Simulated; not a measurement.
# Changed inputs in constrained RPA: PtCl2 (Pnnm)

Wanted: the sensitivity and cost of U and J for PtCl2 (Pnnm).

Method: constrained RPA on LDA, plane waves, PAW.

## Step 1: The starting structure

The structure is orthorhombic, space group Pnnm (No. 58). Conventional cell: a = 3.762 Å, b = 11.209 Å, c = 3.432 Å, α = 90.00°, β = 90.00°, γ = 90.00°. Nearest to Pt lie 4 Cl at 2.31 Å. Cl has 2 Pt at 2.31 Å nearest. Farther neighbours and most contacts between anions are not listed.

The cell and positions are those that the Materials Project relaxed with its own functionals (PBE, PBE+U or r2SCAN), kept fixed. Spin-orbit coupling is left out unless a step names it. The default PAW set here is soft_2. Its files were made with PBE.

## Step 2: Base: Pt d, bands v8 to c2, 4×2×6 mesh, medium accuracy

Constrained RPA screens the interaction with every transition except those inside the target bands, which a later many-body model would treat itself.

Input file input.yaml:

```yaml
crystal:
  lattice:
    - [-0.71643646, -0.71643646, 3.62328928]
    - [-7.63300421, -7.63300421, -3.01856245]
    - [2.42648977, -2.42648977, 0.0]
  atoms:
    - { symbol: Pt, position: [0.0, 0.0, 0.5] }
    - { symbol: Pt, position: [0.5, 0.5, 0.0] }
    - { symbol: Cl, position: [0.88890426, 0.86664778, 0.0] }
    - { symbol: Cl, position: [0.38890426, 0.63335222, 0.5] }
    - { symbol: Cl, position: [0.11109574, 0.13335222, 0.0] }
    - { symbol: Cl, position: [0.61109574, 0.36664778, 0.5] }
kpoints:
  mp_grid: { grid: [8, 2, 6] }
hamiltonian:
  xc: lda
scf:
  occupations: { method: gaussian, width: 0.08 }
  n_extra_bands: 24
  max_iter: 150
output:
  crpa:
    kmesh: [4, 2, 6]
    target_bands: [v8, c2]
    projections: [{ species: Pt, l: d, shell: 5 }]
  local_orbitals:
    kmesh: [8, 4, 12]
    orbitals: [{ species: Pt, l: d, shell: 5 }]
    window: { bands: [v8, c2] }
    seedname: lo
```

Run with:

```console
$ dft run input.yaml --threads 4 --pin off --max-ram 9216MiB --backend cpu --events-out ev --progress --plain --runs-dir out
```

Numbers of over 12 decimals in the logs are rounded to 6 here.

The program printed:

```text
scf.n_extra_bands = 24 over 32 filled bands (N_el = 64.0): the run solves 56 bands
Engine: dft, aarch64-unknown-linux-gnu
Pseudopotentials: kind: paw
Pseudopotential: Pt, paw, valence charge 18, recommended cutoff 420 eV (normal), Pt.paw
Pseudopotential: Cl, paw, valence charge 7, recommended cutoff 420 eV (normal), Cl.paw
Functional definition: SPW92
  exchange = slater_x
  correlation = pw_c
Crystal: 6 atoms, lattice volume = 144.712 Å³
Basis set: ecut = 420 eV, 2859 PW (Γ)
Bands: 56, of which v1, the nominal top of the filled ones, is band 32 counted from 1 (31 counted from 0)
Symmetry: 8 space group operations
Space group: Pnnm (ITA 58), of the structure as read, at distance tolerance 5.3e-5 Å
k-points: 40 of 96
Non-local potential: Pt, projectors of the file, l = 0: 3, l = 1: 2, l = 2: 2, l = 3: 1
Non-local potential: Cl, projectors of the file, l = 0: 2, l = 1: 2, l = 2: 2
PAW form: soft (Blöchl's): semilocal exchange-correlation on the pseudo side does not see the compensation charge
PAW frozen core: Pt, regenerated for the run's functional, and the local potential with it (the file was generated under x = pbe(κ = 0.804, μ = 0.219515), c = pbe(β = 0.066725))
PAW frozen core: Cl, regenerated for the run's functional, and the local potential with it (the file was generated under x = pbe(κ = 0.804, μ = 0.219515), c = pbe(β = 0.066725))
PAW one-centre angular grid: Pt, 590 points (default); XC on 64 Gauss nodes
PAW one-centre angular grid: Cl, 110 points (default); XC on 64 Gauss nodes
Initial density: superposition of atomic densities (neutral atoms: chi_scale 0, normalization atom), corrected by the library's trained network
Initial wavefunctions: pseudopotential atomic-orbital guess
Functional: x = slater, c = lda
SCF iter   1: F=—  HF=-28667.910432 eV  |F-HF|=—  |Δ(HF+E_count)|=         —  Δρ=7.13e-3  dr2=6.06e-2  ethr=1.77e-3  ⟨swp⟩=5.5  Hψ=9342  notcnv=0  defer=543
preconditioner: auto → Resta (q_TF=auto, 2.381 Å⁻¹)  ε∞=3.2  [insulator: Δε(μ)=0.875 eV  Ē_g=14.564 eV  σ=0.080 eV  W_gap=1.00  n_scr=32 (ndim 8)  ℏωp=21.4 eV  f_vac=0.089  D(μ)=0.00/eV (n_scr^D=0)  ε∞_Penn≈3.2]
SCF iter   2: F=—  HF=-28667.895112 eV  |F-HF|=—  |Δ(HF+E_count)|=   1.53e-2  Δρ=3.63e-3  dr2=1.41e-2  ethr=9.47e-5  ⟨swp⟩=1.0  Hψ=2601  notcnv=0  defer=616
SCF iter   3: F=—  HF=-28667.891368 eV  |F-HF|=—  |Δ(HF+E_count)|=   3.74e-3  Δρ=5.03e-4  dr2=5.12e-4  ethr=2.20e-5  ⟨swp⟩=2.6  Hψ=2450  notcnv=0  defer=616
SCF iter   4: F=—  HF=-28667.891365 eV  |F-HF|=—  |Δ(HF+E_count)|=   3.46e-6  Δρ=2.26e-4  dr2=9.95e-5  ethr=8.00e-7  ⟨swp⟩=2.0  Hψ=2176  notcnv=0  defer=616
SCF iter   5: F=—  HF=-28667.891361 eV  |F-HF|=—  |Δ(HF+E_count)|=   4.12e-6  Δρ=1.08e-4  dr2=2.25e-5  ethr=1.56e-7  ⟨swp⟩=2.0  Hψ=2266  notcnv=0  defer=616
[...]
cRPA screening: q 4/48 (q-point 3)
cRPA screening: q 6/48 (q-point 4)
cRPA screening: q 7/48
cRPA screening: q 8/48
cRPA screening: q 10/48 (q-point 9)
cRPA screening: q 12/48 (q-point 10)
cRPA screening: q 13/48
cRPA screening: q 15/48 (q-point 14)
cRPA screening: q 17/48 (q-point 15)
cRPA screening: q 19/48 (q-point 16)
cRPA screening: q 21/48 (q-point 17)
[...]
cRPA screening: q 43/48 (q-point 31)
cRPA screening: q 44/48 (q-point 32)
cRPA screening: q 46/48 (q-point 33)
cRPA screening: q 48/48 (q-point 34)
SCF converged after 7 iterations
Free energy (F): -28667.891360 eV
Harris-Foulkes:  -28667.891360 eV  (|F-HF|=3.02e-8)
Internal energy: -28667.891360 eV  (E = F + TS)
E sigma→0 (E₀):  -28667.891360 eV
Fermi energy:    6.434636 eV
--- Per-component energies (eV) ---
  E_band       = -890.086150
  E_kinetic    = 1916.966033
  E_local      = -7375.800445  (includes V_loc(G=0)·N_el)
  E_nonlocal   = 537.695900
  E_hartree    = 2849.142318
  E_xc         = -938.432307
  E_vxc        = -1083.483577  (∫ρ·V_xc dr)
  E_paw        = -20857.061435  (= ΣΔE_a)
  E_vpaw       = -583.759480  (= ΣTr[D̂ρ^β])
  E_aug_tail   = 0.000709  (compensation charges beyond the density's cutoff)
  E_ewald      = -4802.091840
  E_core_change = 1.689706  (= ΣΔE_core)
  E_smearing   = -0.000000  (= −TS)
  E_closure    = -0.000000  (closes the sum)
  Σ components = -28667.891360   (vs F -28667.891360, Δ=0.00e0)
--- Band table (eV; the first three rows and the last of 40) ---
  k-point 0: bands = [... 28 lower, 4.5503, 4.5504, 5.8006, 5.9906, 7.4815, 7.8769, 9.3756, 11.0205, ... 20 higher]
  k-point 1: bands = [... 28 lower, 4.8999, 5.0049, 5.5509, 5.6903, 7.0497, 7.2512, 10.2304, 10.9009, ... 20 higher]
  k-point 2: bands = [... 28 lower, 4.9240, 4.9451, 5.4780, 5.5902, 6.8836, 7.5988, 10.3784, 11.0293, ... 20 higher]
  k-point 39: bands = [... 28 lower, 5.5948, 5.5948, 5.8413, 5.8413, 7.6134, 7.6134, 9.7633, 9.7633, ... 20 higher]
--- cRPA (band scheme, projected local orbitals): target bands 25..34 (1-based), 10 Wannier function(s), 4×2×6 mesh, 68 bands' worth read of 73 solved, ecut_chi 136.0 eV, v(q+G=0) probe_charge, pair densities all_electron ---
  χ-basis size per q: N_G = 504..538
  window electrons = 16.0000, filled by tetrahedron_uncorrected; constrained ε̄⁻¹(q = 0, 0) head = 0.247745; min gauge Gram eig = 0.4230
  Kanamori averages over each shell's own Wannier functions (sites counted from 0, functions from 1):
  Each shell's averages of U are screened by what lies outside the whole window alone: parameters of one model of all the shells.
    Site 0, 5D, 5 of 5 d orbitals (Wannier functions 1, 2, 3, 4, 5; wannier90's mr 1, 2, 3, 4, 5):
      screened: U = 3.5216 eV, U' = 2.7927 eV, J = 0.2580 eV
      screened, to within: U = 7.6e-3 eV, U' = 7.6e-3 eV, J = 4.0e-4 eV
      bare: V = 11.4423 eV, V' = 10.3352 eV, J = 0.3516 eV
    Site 1, 5D, 5 of 5 d orbitals (Wannier functions 6, 7, 8, 9, 10; wannier90's mr 1, 2, 3, 4, 5):
      screened: U = 3.4313 eV, U' = 2.8153 eV, J = 0.2806 eV
      screened, to within: U = 7.4e-3 eV, U' = 7.4e-3 eV, J = 4.4e-4 eV
      bare: V = 11.2588 eV, V' = 10.3811 eV, J = 0.3975 eV
  Hermiticity witness max|P − P†| over intra, direct and exchange elements: 1.07e-14 eV (screened), 3.47e-18 eV (bare)
  Reality witness max|Im| over intra, direct and exchange elements: 2.85e-9 eV (screened), 3.13e-12 eV (bare)
```

Wall time 21 min (4 threads of Arm Neoverse V2, shared host); peak memory 0.97 GiB; 82 min of CPU time.

Numbers from this step:

- U: 3.522 eV
- U prime (inter-orbital): 2.793 eV
- J: 0.2580 eV
- bare V: 11.44 eV
- bare J: 0.3516 eV
- stated bound on U: 0.007528 eV
- U over bare V: 0.3078
- electrons in the window: 16
- head of the constrained inverse dielectric matrix: 0.2477
- least eigenvalue of the projection's overlap: 0.4230
- target functions: 10
- bands in the sums: 68
- r.m.s. miss of the model bands: 0.001696 eV
- width of the target bands: 4.256 eV
- weight of the projected orbitals in the window: 0.7217

On the Pt d shell, screening brings the on-site interaction from 11.4 eV down to U = 3.52 eV.

## Step 3: Changed: 4×2×4 mesh

Edit input.yaml of step 2 so:

```diff
@@ -22,9 +22,4 @@
   crpa:
-    kmesh: [4, 2, 6]
+    kmesh: [4, 2, 4]
     target_bands: [v8, c2]
     projections: [{ species: Pt, l: d, shell: 5 }]
-  local_orbitals:
-    kmesh: [8, 4, 12]
-    orbitals: [{ species: Pt, l: d, shell: 5 }]
-    window: { bands: [v8, c2] }
-    seedname: lo
```

The program printed:

```text
[...]
Crystal: 6 atoms, lattice volume = 144.712 Å³
Basis set: ecut = 420 eV, 2859 PW (Γ)
Bands: 56, of which v1, the nominal top of the filled ones, is band 32 counted from 1 (31 counted from 0)
[... 1 set-up line as in the run before ...]
[...]
k-points: 40 of 96
[...]
SCF iter   1: F=—  HF=-28667.910432 eV  |F-HF|=—  |Δ(HF+E_count)|=         —  Δρ=7.13e-3  dr2=6.06e-2  ethr=1.77e-3  ⟨swp⟩=5.5  Hψ=9342  notcnv=0  defer=543
[...]
SCF iter   7: F=-28667.891360 eV  HF=-28667.891360 eV  |F-HF|=3.02e-8  |Δ(HF+E_count)|=   4.15e-7  Δρ=5.59e-6  dr2=5.73e-8  ethr=1.56e-10  ⟨swp⟩=9.8  Hψ=11583  notcnv=0
SCF 1 converged in 7 iterations: F = -28667.891360 eV  dr2 = 5.73e-8
[...]
NSCF: frozen V_eff on 18 k-points
[...]
cRPA screening: q 1/32
cRPA screening: q 2/32
cRPA screening: q 4/32 (q-point 3)
cRPA screening: q 5/32
cRPA screening: q 6/32
cRPA screening: q 8/32 (q-point 7)
[...]
Internal energy: -28667.891360 eV  (E = F + TS)
E sigma→0 (E₀):  -28667.891360 eV
Fermi energy:    6.434636 eV
[...]
--- Band table (eV; the first three rows and the last of 40) ---
  k-point 0: bands = [... 28 lower, 4.5503, 4.5504, 5.8006, 5.9906, 7.4815, 7.8769, 9.3756, 11.0205, ... 20 higher]
  k-point 1: bands = [... 28 lower, 4.8999, 5.0049, 5.5509, 5.6903, 7.0497, 7.2512, 10.2304, 10.9009, ... 20 higher]
  k-point 2: bands = [... 28 lower, 4.9240, 4.9451, 5.4780, 5.5902, 6.8836, 7.5988, 10.3784, 11.0293, ... 20 higher]
  k-point 39: bands = [... 28 lower, 5.5948, 5.5948, 5.8413, 5.8413, 7.6134, 7.6134, 9.7633, 9.7633, ... 20 higher]
[...]
χ-basis size per q: N_G = 504..538
[...]
screened: U = 3.5774 eV, U' = 2.8399 eV, J = 0.2627 eV
      screened, to within: U = 7.7e-3 eV, U' = 7.7e-3 eV, J = 4.1e-4 eV
      bare: V = 11.5977 eV, V' = 10.4797 eV, J = 0.3578 eV
[...]
screened: U = 3.4892 eV, U' = 2.8619 eV, J = 0.2847 eV
      screened, to within: U = 7.6e-3 eV, U' = 7.5e-3 eV, J = 4.4e-4 eV
      bare: V = 11.4189 eV, V' = 10.5244 eV, J = 0.4025 eV
[...]
[key lines of the parts left out:]
SCF converged after 7 iterations
Free energy (F): -28667.891360 eV
```

Elapsed: 11 min, on 4 threads; peak memory 0.91 GiB.

This step gave:

```yaml
u: 3.577 eV
u_prime_inter_orbital: 2.840 eV
j: 0.2627 eV
bare_v: 11.60 eV
bare_j: 0.3578 eV
stated_bound_on_u: 0.007653 eV
u_over_bare_v: 0.3085
electrons_in_the_window: 16
head_of_the_constrained_inverse_dielectric_matrix: 0.2448
least_eigenvalue_of_the_projection_s_overlap: 0.4230
target_functions: 10
bands_in_the_sums: 68
width_of_the_target_bands: 4.256 eV
weight_of_the_projected_orbitals_in_the_window: 0.7217
```

On the Pt d shell, screening brings the on-site interaction from 11.6 eV down to U = 3.58 eV.

## Step 4: Changed: 2×1×2 mesh

Edit input.yaml of step 3 so:

```diff
@@ -22,3 +22,3 @@
   crpa:
-    kmesh: [4, 2, 4]
+    kmesh: [2, 1, 2]
     target_bands: [v8, c2]
```

The program printed:

```text
[...]
Crystal: 6 atoms, lattice volume = 144.712 Å³
Basis set: ecut = 420 eV, 2859 PW (Γ)
Bands: 56, of which v1, the nominal top of the filled ones, is band 32 counted from 1 (31 counted from 0)
[... 1 set-up line as in the run before ...]
[...]
k-points: 40 of 96
[...]
χ-basis size per q: N_G = 516..538
[...]
screened: U = 3.9085 eV, U' = 3.1217 eV, J = 0.2853 eV
      screened, to within: U = 8.8e-3 eV, U' = 8.8e-3 eV, J = 4.8e-4 eV
      bare: V = 12.4491 eV, V' = 11.2649 eV, J = 0.3874 eV
[...]
screened: U = 3.8256 eV, U' = 3.1424 eV, J = 0.3060 eV
      screened, to within: U = 8.7e-3 eV, U' = 8.7e-3 eV, J = 5.2e-4 eV
      bare: V = 12.2863 eV, V' = 11.3056 eV, J = 0.4281 eV
[...]
[key lines of the parts left out:]
SCF converged after 7 iterations
Free energy (F): -28667.891360 eV
Fermi energy:    6.434636 eV
```

Run time: 33 s. Hardware: 4 threads; peak memory 0.79 GiB; 2 min of CPU time.

Numbers from this step:

```yaml
u: 3.908 eV
u_prime_inter_orbital: 3.122 eV
j: 0.2853 eV
bare_v: 12.45 eV
bare_j: 0.3874 eV
stated_bound_on_u: 0.008786 eV
u_over_bare_v: 0.3140
electrons_in_the_window: 16
head_of_the_constrained_inverse_dielectric_matrix: 0.2333
least_eigenvalue_of_the_projection_s_overlap: 0.4233
target_functions: 10
bands_in_the_sums: 68
width_of_the_target_bands: 4.256 eV
weight_of_the_projected_orbitals_in_the_window: 0.7217
```

On the Pt d shell, screening brings the on-site interaction from 12.4 eV down to U = 3.91 eV.

## Step 5: Side by side

Times are wall times on 4 threads of Arm Neoverse V2, shared host, good to a factor of about two.

```tsv
run	bare V (eV)	U (eV)	J (eV)	bound on U (eV)	width (eV)	time
target window	11.44	3.522	0.258	0.0075	4.26	21 min
4×2×4 mesh	11.60	3.577	0.263	0.0077	4.26	11 min
2×1×2 mesh	12.45	3.908	0.285	0.0088	4.26	33 s
```

## Step 6: Summary of results

| Quantity | Value |
| --- | --- |
| target window | U 3.52 eV, J 0.26 eV |
| 4×2×4 mesh | U 3.58 eV, J 0.26 eV |
| 2×1×2 mesh | U 3.91 eV, J 0.29 eV |

**Reading.** 4×2×4 mesh moves U by +0.06 eV. 2×1×2 mesh moves U by +0.39 eV at 0.026 times the time. The printed bound covers the solver alone, not the mesh, and no denser mesh than the base was run. The parent state is non-magnetic and the interaction static (zero frequency); U depends on the window and the orbitals, so it belongs to this model alone. Spin-orbit coupling, which is strong for atoms this heavy, is left out.

[Paths, hosts, dates, memory and timing lines, banners, echoed tables and standing remarks are left out of the program output.]

[Logs are printed without paths, hosts, clocks, repeated set-up lines and the standing remarks that a program may print on its own settings, such as how far it seeks lower states.]

[Runs of the session that timed out or met a known fault of the program may be left out.]

[Hosts, paths, dates, database ids (printed as entryN), source tags and the programs' standing remarks are cut or masked in the printed files.]
